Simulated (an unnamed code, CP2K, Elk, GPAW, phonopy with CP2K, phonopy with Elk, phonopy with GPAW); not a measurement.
# ZnSe (Stilleite): frozen phonons in the unit cell

Wanted: relaxed cell and Γ modes of ZnSe (Stilleite), from more than one program.

Main program and level: unnamed code; DFT PBE, scalar-relativistic, plane waves, PAW (first level).

**1. Set-up**

It takes space group F-43m (No. 216, cubic). The conventional cell has a = 5.668 Å, b = 5.668 Å, c = 5.668 Å, α = 90.00°, β = 90.00°, γ = 90.00°. Nearest to Zn lie 4 Se at 2.45 Å. Se has 4 Zn at 2.45 Å nearest. Farther neighbours and most contacts between anions are not listed.

Structure file:

```cif
data_structure
_symmetry_space_group_name_H-M 'P 1'
_symmetry_Int_Tables_number 1
_cell_length_a 4.0076
_cell_length_b 4.0076
_cell_length_c 4.0076
_cell_angle_alpha 60.000
_cell_angle_beta 60.000
_cell_angle_gamma 60.000
_cell_volume 45.51
loop_
_atom_site_label
_atom_site_type_symbol
_atom_site_fract_x
_atom_site_fract_y
_atom_site_fract_z
_atom_site_occupancy
Zn1 Zn 0.00000 0.00000 0.00000 1
Se2 Se 0.25000 0.25000 0.25000 1
```

**2. A probe with smearing**

A cheap run with smearing and empty bands tells whether the crystal has a gap, which sets the smearing width and the k meshes later on.

input.yaml

```yaml
crystal:
  lattice:
    - [-2.8338, 0.0, 2.8338]
    - [0.0, 2.8338, 2.8338]
    - [-2.8338, 2.8338, 0.0]
  atoms:
    - { symbol: Zn, position: [0.0, 0.0, 0.0] }
    - { symbol: Se, position: [0.25, 0.25, 0.25] }
kpoints:
  mp_grid: { grid: [6, 6, 6] }
hamiltonian:
  xc: pbe
scf:
  occupations: { method: gaussian, width: 0.1 }
output:
  forces: true
  stress: true
  eigenvalues: true
```

The run is started by

```
> dft run input.yaml --threads 4 --pin off --max-ram 9216MiB --backend cpu --events-out ev --progress --plain --runs-dir out
```

Numbers of over 12 decimals in the logs are rounded to 6 here.

What it wrote:

```text
Engine: dft, x86_64-unknown-linux-gnu
Pseudopotentials: kind: paw
Pseudopotential: Zn, paw, valence charge 12, recommended cutoff 420 eV (normal), Zn.paw
Pseudopotential: Se, paw, valence charge 16, recommended cutoff 420 eV (normal), Se.paw
Functional definition: PBE
  parameter kappa = 0.804
  parameter beta = 0.066725
  exchange = pbe_x(kappa = kappa, mu = beta*pi^2/3)
  correlation = pbe_c(beta = beta)
Crystal: 2 atoms, lattice volume = 45.513 Å³
Basis set: ecut = 420 eV, 893 PW (Γ), exchange–correlation on 54×54×54 points (8 copies of the dense FFT grid, shifted against one another)
Bands: 18, of which v1, the nominal top of the filled ones, is band 14 counted from 1 (13 counted from 0)
Symmetry: 24 space group operations
Space group: F-43m (ITA 216), of the structure as read, at distance tolerance 3.6e-5 Å
k-points: 16 of 216 (time reversal used)
[...]
E_aug_tail   = -0.000889  (compensation charges beyond the density's cutoff)
  E_ewald      = -2720.942845
  E_smearing   = -0.000000  (= −TS)
  E_closure    = 0.000000  (closes the sum)
  Σ components = -8789.521081   (vs F -8789.521081, Δ=0.00e0)
--- Forces (eV/Å), atoms counted from 1 ---
  atom   1  Zn    -0.00000000    -0.00000000    -0.00000000
  atom   2  Se     0.00000000     0.00000000    -0.00000000
  max |Σ_I F_I| component: 6.01e-17 eV/Å
--- Stress (GPa, compression-positive) ---
        2.126368      -0.000000       0.000000
       -0.000000       2.126368       0.000000
        0.000000       0.000000       2.126368
  P = ⅓ Tr σ = 2.1264 GPa (21.264 kbar)
--- Band table (eV; the first three rows and the last of 16) ---
  k-point 0: bands = [... 10 lower, 0.6109, 6.7819, 6.7819, 6.7819, 8.0685, 12.5901, 12.5901, 12.5901]
  k-point 1: bands = [... 10 lower, 0.6091, 4.8772, 6.5293, 6.5293, 9.3310, 12.6563, 12.9923, 12.9923]
  k-point 2: bands = [... 10 lower, 0.6173, 2.7261, 6.1016, 6.1016, 9.4621, 13.2644, 13.2644, 14.3490]
  k-point 15: bands = [... 10 lower, 0.8813, 2.0780, 4.1580, 4.2294, 11.2516, 11.5899, 15.0497, 15.3873]
[key lines of the parts left out:]
SCF converged after 6 iterations
Free energy (F): -8789.521081 eV
Fermi energy:    7.429402 eV
```

Wall time 0.53 s (4 threads of Intel Xeon 6975P-C (Granite Rapids), shared host); peak memory 0.39 GiB; 1.4 s of CPU time.

Worked out from the results:

```
pressure          : 2.126 GPa
gap on the k-mesh : 1.287 eV
volume per atom   : 22.76 Å³
```

A gap of 1.3 eV opens on this mesh, so the crystal is taken as an insulator; the start stands at 2.1 GPa.

**3. Relaxing the cell and atoms**

Harmonic phonons need atoms free of forces, and the cell at zero pressure is wanted, so the reference level first brings cell and atoms to rest.

input.yaml, the sections that differ from step 2:

```yaml
kpoints:
  mp_grid: { grid: [8, 8, 8] }
scf:
  occupations: { method: gaussian, width: 0.02 }
output:
  forces: true
  stress: true
  eigenvalues: true
  write_density: true
  write_potential: true
  elf: true
  volumetric_format: npy
relax:
  adjacent_minimum: "off"
  f_tol: 0.005
  max_steps: 80
  cell: { stress_tol: 0.05 }
# crystal, hamiltonian: as in step 2
```

What it wrote:

```text
[...]
Crystal: 2 atoms, lattice volume = 45.513 Å³
Basis set: ecut = 420 eV, 893 PW (Γ), exchange–correlation on 54×54×54 points (8 copies of the dense FFT grid, shifted against one another)
Bands: 18, of which v1, the nominal top of the filled ones, is band 14 counted from 1 (13 counted from 0)
Symmetry: 24 space group operations
[...]
k-points: 29 of 512 (time reversal used)
[...]
SCF iter   1: F=—  HF=-8789.526418 eV  |F-HF|=—  |Δ(HF+E_count)|=         —  Δρ=7.87e-4  dr2=4.18e-4  ethr=1.77e-3  ⟨swp⟩=5.9  Hψ=2660  notcnv=0
[...]
SCF iter   6: F=-8789.526263 eV  HF=-8789.526263 eV  |F-HF|=5.15e-9  |Δ(HF+E_count)|=   3.88e-8  Δρ=4.03e-6  dr2=6.58e-9  ethr=3.57e-10  ⟨swp⟩=9.0  Hψ=4055  notcnv=0
SCF 1 converged in 6 iterations: F = -8789.526263 eV  dr2 = 6.58e-9
  Residual-converged pass: ⟨swp⟩=1.0  Hψ=639  notcnv=0  max |occ|·‖R‖ = 7.0e-9 eV (tolerance 1.0e-8 eV)  dr2=6.58e-9  dr2_onsite=8.59e-9  max |Δocc| = 0.0e0
[...]
relax step   1: F+E_penalty+E_count = -8789.52626344 eV  Δ(F+E_penalty+E_count) = +0.000e0 eV  max|allowed force component| = 4.799e-17 eV/Å  Δτ_max = 0.0000 Å  P = +2.104 GPa  Ω = 45.513 Å³  (6 SCF iters, dr2 threshold 1.00e-7 eV, accepted)
[...]
relax step   2: F+E_penalty+E_count = -8789.53529074 eV  Δ(F+E_penalty+E_count) = -9.027e-3 eV  max|allowed force component| = 3.469e-17 eV/Å  Δτ_max = 0.0000 Å  P = +0.530 GPa  Ω = 46.674 Å³  energy of the carried Pulay correction = -3.847e-4 eV  (5 SCF iters, dr2 threshold 2.00e-7 eV, accepted)
[...]
relax step   4: F+E_penalty+E_count = -8789.53635998 eV  Δ(F+E_penalty+E_count) = -4.978e-4 eV  max|allowed force component| = 1.388e-17 eV/Å  Δτ_max = 0.0000 Å  P = +0.030 GPa  Ω = 47.078 Å³  stress off target by 3.00e-2 GPa  SCF on the basis re-selected at this cell (its energy is not comparable with the rows above)  (8 SCF iters)
basis re-selected at this cell: Δ(F+E_penalty+E_count) = -4.978e-4 eV, ΔP = -0.001 GPa vs the last step (what re-selecting the basis moved, of the pressure what is left beyond the Pulay correction that the steps carried, after the strain that the cell walked since its last selection, with what the two solves' SCF thresholds leave and, on support functions, any second-order correction that the steps lacked; it is no measure of the basis error at this ecutwfc). The dense FFT grid was sized anew with the basis: this SCF ran on 30×30×30 points, the steps before it on 27×27×27, so part of this shift can come from that change (see relax.cell in the input reference). [rest of the remark cut]
SCF converged after 8 iterations
Free energy (F): -8789.536360 eV
[...]
Internal energy: -8789.536360 eV  (E = F + TS)
E sigma→0 (E₀):  -8789.536360 eV
Fermi energy:    6.900758 eV
[...]
--- Stress (GPa, compression-positive) ---
        0.029979       0.000000       0.000000
        0.000000       0.029979       0.000000
        0.000000       0.000000       0.029979
  P = ⅓ Tr σ = 0.0300 GPa (0.300 kbar)
--- Band table (eV; the first three rows and the last of 29) ---
  k-point 0: bands = [... 10 lower, 0.2410, 6.3234, 6.3234, 6.3234, 7.4778, 12.1425, 12.1425, 12.1425]
  k-point 1: bands = [... 10 lower, 0.2398, 5.0278, 6.1808, 6.1808, 8.4725, 12.0587, 12.3849, 12.3849]
  k-point 2: bands = [... 10 lower, 0.2413, 3.3642, 5.8746, 5.8746, 8.9823, 12.7525, 12.7525, 12.7935]
  k-point 28: bands = [... 10 lower, 0.5148, 1.8029, 3.6992, 3.8168, 11.7189, 11.8067, 13.2172, 14.0397]
--- Relaxed structure (3 steps of the walk, 3 accepted, 1 SCFs on fresh bases) ---
  F+E_penalty+E_count = -8789.53635998 eV   max|allowed force component| = 1.388e-17 eV/Å   (the final SCF, on the basis selected at the relaxed cell)
  cell:  # Å, volume = 47.0785 Å³
    - [-2.865920, 0, 2.865920]
    - [0, 2.865920, 2.865920]
    - [-2.865920, 2.865920, 0]
  atoms:
    - { symbol: Zn, position: [0, 0, 0] }
    - { symbol: Se, position: [0.250000, 0.250000, 0.250000] }
```

It took 4.1 s on 4 threads; peak memory 0.46 GiB; 14 s of CPU time.

The steps of the relaxation:

| step | energy less that of the first step (eV) | largest force component (eV/Å) | pressure (GPa) | volume (Å³) |
| --- | --- | --- | --- | --- |
| 1 | 0.0000 | 0.0000 | 2.10 | 45.51 |
| 2 | -0.0090 | 0.0000 | 0.53 | 46.67 |
| 3 | -0.0096 | 0.0000 | 0.03 | 47.08 |
| 4* | -0.0101 | 0.0000 | 0.03 | 47.08 |

Relaxation steps marked * repeat the geometry before them on a plane-wave basis chosen anew for their cell, so energy and pressure can jump there.

The run keeps the 24 symmetry operations that it works with, so distortions that break them were not tested.

| conventional cell, symmetrised | before | after | change |
| --- | --- | --- | --- |
| a (Å) | 5.668 | 5.732 | +1.1 % |
| b (Å) | 5.668 | 5.732 | +1.1 % |
| c (Å) | 5.668 | 5.732 | +1.1 % |
| volume (Å³/atom) | 22.76 | 23.54 | +3.4 % |

The relaxed structure:

```cif
data_structure
_symmetry_space_group_name_H-M 'P 1'
_symmetry_Int_Tables_number 1
_cell_length_a 4.0530
_cell_length_b 4.0530
_cell_length_c 4.0530
_cell_angle_alpha 60.000
_cell_angle_beta 60.000
_cell_angle_gamma 60.000
_cell_volume 47.08
loop_
_atom_site_label
_atom_site_type_symbol
_atom_site_fract_x
_atom_site_fract_y
_atom_site_fract_z
_atom_site_occupancy
Zn1 Zn 0.00000 0.00000 0.00000 1
Se2 Se 0.25000 0.25000 0.25000 1
```

Worked out from the results:

```yaml
pressure: 0.02998 GPa
gap_on_the_k_mesh: 1.154 eV
volume_per_atom: 23.54 Å³
```

**4. Tight relaxation**

Linear response wants forces and stress near zero, so the relaxation is tightened. Mesh or smearing change with it, which can move the cell a little.

input.yaml

```yaml
crystal:
  lattice:
    - [-2.8659202569, 0.0, 2.8659202569]
    - [0.0, 2.8659202569, 2.8659202569]
    - [-2.8659202569, 2.8659202569, 0.0]
  atoms:
    - { symbol: Zn, position: [0.0, 0.0, 0.0] }
    - { symbol: Se, position: [0.25, 0.25, 0.25] }
kpoints:
  mp_grid: { grid: [8, 8, 8] }
hamiltonian:
  xc: pbe
scf:
  occupations: { method: fixed }
output:
  forces: true
  stress: true
  eigenvalues: true
relax:
  adjacent_minimum: "off"
  f_tol: 0.001
  max_steps: 60
  cell: { stress_tol: 0.01 }
```

What it wrote:

```text
[...]
Crystal: 2 atoms, lattice volume = 47.078 Å³
Basis set: ecut = 420 eV, 941 PW (Γ), exchange–correlation on 60×60×60 points (8 copies of the dense FFT grid, shifted against one another)
Bands: 18, of which v1, the nominal top of the filled ones, is band 14 counted from 1 (13 counted from 0)
Symmetry: 24 space group operations
[...]
k-points: 29 of 512 (time reversal used)
[...]
SCF iter   1: F=—  HF=-8789.536615 eV  |F-HF|=—  |Δ(HF+E_count)|=         —  Δρ=7.97e-4  dr2=5.02e-4  ethr=1.77e-3  ⟨swp⟩=5.0  Hψ=2354  notcnv=0  defer=51
[...]
SCF iter   6: F=-8789.536360 eV  HF=-8789.536360 eV  |F-HF|=1.22e-9  |Δ(HF+E_count)|=   7.37e-8  Δρ=2.98e-6  dr2=3.05e-9  ethr=8.64e-11  ⟨swp⟩=5.2  Hψ=2425  notcnv=0
SCF 1 converged in 6 iterations: F = -8789.536360 eV  dr2 = 3.05e-9
[...]
relax step   1: F+E_penalty+E_count = -8789.53635998 eV  Δ(F+E_penalty+E_count) = +0.000e0 eV  max|allowed force component| = 4.857e-17 eV/Å  Δτ_max = 0.0000 Å  P = +0.030 GPa  Ω = 47.078 Å³  (6 SCF iters, dr2 threshold 1.00e-7 eV, accepted)
[...]
relax step   2: F+E_penalty+E_count = -8789.53635616 eV  Δ(F+E_penalty+E_count) = +3.825e-6 eV  max|allowed force component| = 3.701e-17 eV/Å  Δτ_max = 0.0000 Å  P = +0.007 GPa  Ω = 47.097 Å³  energy of the carried Pulay correction = -6.021e-6 eV  (4 SCF iters, dr2 threshold 2.24e-9 eV, accepted)
[...]
relax step   3: F+E_penalty+E_count = -8789.53635616 eV  Δ(F+E_penalty+E_count) = -4.093e-10 eV  max|allowed force component| = 6.765e-17 eV/Å  Δτ_max = 0.0000 Å  P = +0.007 GPa  Ω = 47.097 Å³  stress off target by 7.29e-3 GPa  SCF on the basis re-selected at this cell (its energy is not comparable with the rows above)  (6 SCF iters)
[...]
SCF converged after 6 iterations
Free energy (F): -8789.536356 eV
[...]
Internal energy: -8789.536356 eV  (E = F + TS)
E sigma→0 (E₀):  -8789.536356 eV
Fermi energy:    6.318052 eV
[...]
--- Stress (GPa, compression-positive) ---
        0.007294       0.000000      -0.000000
       -0.000000       0.007294       0.000000
        0.000000      -0.000000       0.007294
  P = ⅓ Tr σ = 0.0073 GPa (0.073 kbar)
--- Band table (eV; the first three rows and the last of 29) ---
  k-point 0: bands = [... 10 lower, 0.2367, 6.3181, 6.3181, 6.3181, 7.4709, 12.1373, 12.1373, 12.1373]
  k-point 1: bands = [... 10 lower, 0.2355, 5.0227, 6.1756, 6.1756, 8.4658, 12.0532, 12.3795, 12.3795]
  k-point 2: bands = [... 10 lower, 0.2369, 3.3599, 5.8697, 5.8697, 8.9759, 12.7470, 12.7470, 12.7871]
  k-point 28: bands = [... 10 lower, 0.5101, 1.7995, 3.6955, 3.8133, 11.7117, 11.8014, 13.2109, 14.0344]
--- Relaxed structure (2 steps of the walk, 2 accepted, 1 SCFs on fresh bases) ---
[...]
cell:  # Å, volume = 47.0974 Å³
    - [-2.866304, 0, 2.866304]
    - [0, 2.866304, 2.866304]
    - [-2.866304, 2.866304, 0]
  atoms:
    - { symbol: Zn, position: [0, 0, 0] }
    - { symbol: Se, position: [0.25, 0.25, 0.25] }
```

Wall time 2.6 s (4 threads); peak memory 0.44 GiB; 8.8 s of CPU time.

Little changed from the start: no atom moved by 0.005 Å and no cell edge by 0.1 %.

Worked out from the results:

```
pressure          : 0.007294 GPa
gap on the k-mesh : 1.153 eV
volume per atom   : 23.55 Å³
```

The pressure is down to 0.007 GPa, small enough for phonons.

**5. Linear response in the unnamed code**

Linear response needs no supercell and no finite shift, so it serves as the reference. The response to a field is asked too, for the Born charges and infrared strengths.

input.yaml, the sections that differ from step 4:

```yaml
crystal:
  lattice:
    - [-2.8663043849, 0.0, 2.8663043849]
    - [0.0, 2.8663043849, 2.8663043849]
    - [-2.8663043849, 2.8663043849, 0.0]
  atoms:
    - { symbol: Zn, position: [0.0, 0.0, 0.0] }
    - { symbol: Se, position: [0.25, 0.25, 0.25] }
output:
  eigenvalues: true
phonons:
  method: dfpt
  dielectric: true
  rigid_motions: translations
# kpoints, hamiltonian, scf: as in step 4
# relax: removed
```

What it wrote:

```text
[...]
Crystal: 2 atoms, lattice volume = 47.097 Å³
Basis set: ecut = 420 eV, 941 PW (Γ), exchange–correlation on 60×60×60 points (8 copies of the dense FFT grid, shifted against one another)
Bands: 18, of which v1, the nominal top of the filled ones, is band 14 counted from 1 (13 counted from 0)
Symmetry: 24 space group operations
k-points: 95 of 512 (irreducible under 4 space group operations, time reversal used)
[...]
SCF iter   1: F=—  HF=-8789.536580 eV  |F-HF|=—  |Δ(HF+E_count)|=         —  Δρ=7.95e-4  dr2=5.02e-4  ethr=1.77e-3  ⟨swp⟩=5.0  Hψ=7766  notcnv=0  defer=178
[...]
SCF iter   7: F=-8789.536356 eV  HF=-8789.536356 eV  |F-HF|=9.46e-11  |Δ(HF+E_count)|=   3.43e-9  Δρ=4.62e-7  dr2=7.60e-11  ethr=1.00e-12  ⟨swp⟩=6.9  Hψ=10694  notcnv=0
SCF 1 converged in 7 iterations: F = -8789.536356 eV  dr2 = 7.60e-11
[...]
DFPT response loops at Γ: preconditioner auto → none (the input reference at scf.mixing.eps_inf says where Resta's filter doesn't serve); β = 0.50; Broyden in place of MSR1
── the response to a field inside a basis, on 10×10×10 k-points: an SCF that follows is theirs, and a resumed run solves both again ──
Bands: 15, of which v1, the nominal top of the filled ones, is band 14 counted from 1 (13 counted from 0)
k-points: 110
[...]
Eigensolver: Dense (110 Hₖ)
SCF iter   1: F=—  HF=-8789.535543 eV  |F-HF|=—  |Δ(HF+E_count)|=         —  Δρ=1.64e-4  dr2=5.68e-6  ethr=1.00e-1
[...]
SCF iter   4: F=-8789.535541 eV  HF=-8789.535541 eV  |F-HF|=6.10e-8  |Δ(HF+E_count)|=   1.54e-6  Δρ=1.66e-5  dr2=7.95e-8  ethr=6.62e-9
SCF 1 converged in 4 iterations: F = -8789.535541 eV  dr2 = 7.95e-8
[...]
WARN: field response: ε∞ stands inside a basis, on 10×10×10 points; the force constants stand on the 8×8×8 k-mesh, whose period is 10.57 times the interband length at k = (0.0000, 0.0000, 0.0000), direct gap 1.153 eV, under 14: take them and everything formed from them as unconverged, and compare with a denser kpoints.mp_grid
SCF converged after 7 iterations
Free energy (F): -8789.536356 eV
[...]
Internal energy: -8789.536356 eV  (E = F + TS)
E sigma→0 (E₀):  -8789.536356 eV
Fermi energy:    6.318058 eV
[...]
--- Band table (eV; the first three rows and the last of 95) ---
  k-point 0: bands = [... 10 lower, 0.2367, 6.3181, 6.3181, 6.3181, 7.4709, 12.1373, 12.1373, 12.1373]
  k-point 1: bands = [... 10 lower, 0.2355, 5.0227, 6.1757, 6.1757, 8.4658, 12.0532, 12.3795, 12.3795]
  k-point 2: bands = [... 10 lower, 0.2369, 3.3599, 5.8697, 5.8697, 8.9759, 12.7470, 12.7470, 12.7871]
  k-point 94: bands = [... 10 lower, 0.4032, 1.7158, 4.2535, 4.2535, 9.3836, 9.7810, 16.8011, 17.3354]
--- Phonons (Γ-DFPT): 2 representative perturbations + reference, on 95 of 512 k-points (Σ response iterations 6) ---
  k mesh reduced under 4 symmetry operations, with k and −k counted as one. Each operation leaves every solved perturbation unchanged. A smaller set is not considered because the run solves the response to a homogeneous field
  ASR residual: 1.434e-4 → 0.000e0 eV/Å²; symmetrization residual: 4.681e-6 eV/Å²
  ASR residual per site (eV/Å²): 1.22e-4 1.43e-4
  Γ frequencies (cm⁻¹): 0.00 0.00 0.00 194.56 194.56 194.56
  ε∞ (high-frequency dielectric tensor):
        7.374162     0.000000     0.000000
        0.000000     7.374162    -0.000000
        0.000000    -0.000000     7.374162
  ε⁰ (static dielectric tensor: ions relaxed, cell fixed):
       10.797055     0.000000     0.000000
        0.000000    10.797055     0.000000
        0.000000     0.000000    10.797055
  ε⁰ − ε∞ (ionic part):
        3.422894     0.000000     0.000000
        0.000000     3.422894     0.000000
        0.000000     0.000000     3.422894
  softest optical mode at Γ: 194.56 cm⁻¹; the repairs (sum rule, projections) moved no ω² at Γ by more than (0.79 cm⁻¹)²
  Born effective charges Z* (e; rows j = field, columns β = displacement):
    site 0:
         2.10617    0.00000   -0.00000
         0.00000    2.10617    0.00000
         0.00000   -0.00000    2.10617
    site 1:
        -2.10617   -0.00000    0.00000
        -0.00000   -2.10617   -0.00000
        -0.00000    0.00000   -2.10617
  Z* charge neutrality: 8.928e-5 e pre-enforcement
  solved inside a basis spanned on kpoints, on 10×10×10 k-points transformed towards the longest dipole: ε∞ is read to err by 2.0e-2, Z* by 1.6e-2 e (field_mesh: kpoints solves on kpoints); Z* is corrected for what the basis lacks
  optical modes at Γ without the LO–TO term, one row a degenerate level:
      ω (cm⁻¹)  modes    IR ((D/Å)²/amu)
        194.56      3             8.5838
  optical modes at Γ + LO–TO along q̂ = [1.0000, 0.0000, 0.0000]:
      ω (cm⁻¹)  modes    IR ((D/Å)²/amu)
        194.56      2             5.7225
        235.43      1             2.8613
  optical modes at Γ + LO–TO along q̂ = [0.0000, 1.0000, 0.0000]:
      ω (cm⁻¹)  modes    IR ((D/Å)²/amu)
        194.56      2             5.7225
        235.43      1             2.8613
  optical modes at Γ + LO–TO along q̂ = [0.0000, 0.0000, 1.0000]:
      ω (cm⁻¹)  modes    IR ((D/Å)²/amu)
        194.56      2             5.7225
        235.43      1             2.8613
```

Wall time 19 s (4 threads); peak memory 0.85 GiB; 65 s of CPU time.

Numbers from this step:

- sum-rule residual before enforcement: 1.43e-4 eV/Å²
- miss of the charge sum rule: 8.93e-5 e
- estimated error of the dielectric tensor: 0.01975
- estimated error of the Born charges: 0.01647 e
- highest optical zone-centre mode (no LO-TO term): 194.6 cm⁻¹
- lowest optical zone-centre mode: 194.6 cm⁻¹
- mean high-frequency dielectric constant: 7.374
- largest Born charge in size (third of the trace): 2.106 e
- mean static dielectric constant: 10.80
- highest mode moved by the LO-TO term: 235.4 cm⁻¹

No LO-TO term; unit eigenvectors of the mass-weighted matrix. Modes at Γ, with each element's share of the kinetic energy:

| mode | frequency (cm⁻¹) | symmetry | Zn % | Se % |
| --- | --- | --- | --- | --- |
| 1 | 0.0 | T2 | 45 | 55 |
| 2 | 0.0 | T2 | 45 | 55 |
| 3 | 0.0 | T2 | 45 | 55 |
| 4 | 194.6 | T2 | 55 | 45 |
| 5 | 194.6 | T2 | 55 | 45 |
| 6 | 194.6 | T2 | 55 | 45 |

Displacements in mode 5 (194.6 cm⁻¹), the largest set to 1:
```
Zn1  0.00 -0.06  1.00
Se2  0.00  0.05 -0.83
```

Transverse modes. Lines of the infrared spectrum (strongest = 100):

| position (cm⁻¹) | label | IR intensity ((D/Å)²/amu), degenerate modes summed, relative |
| --- | --- | --- |
| 195 | T2 | 100 |

The lowest optical mode at Γ lies at 195 cm⁻¹.

(Continued in part 2 of 3.)

[Host names and launcher messages were left out of these logs when they were recorded.]

[Logs are printed without paths, hosts, clocks, repeated set-up lines and the standing remarks that a program may print on its own settings, such as how far it seeks lower states.]

[Hosts, paths, dates, database ids (printed as entryN), source tags and the programs' standing remarks are cut or masked in the printed files.]
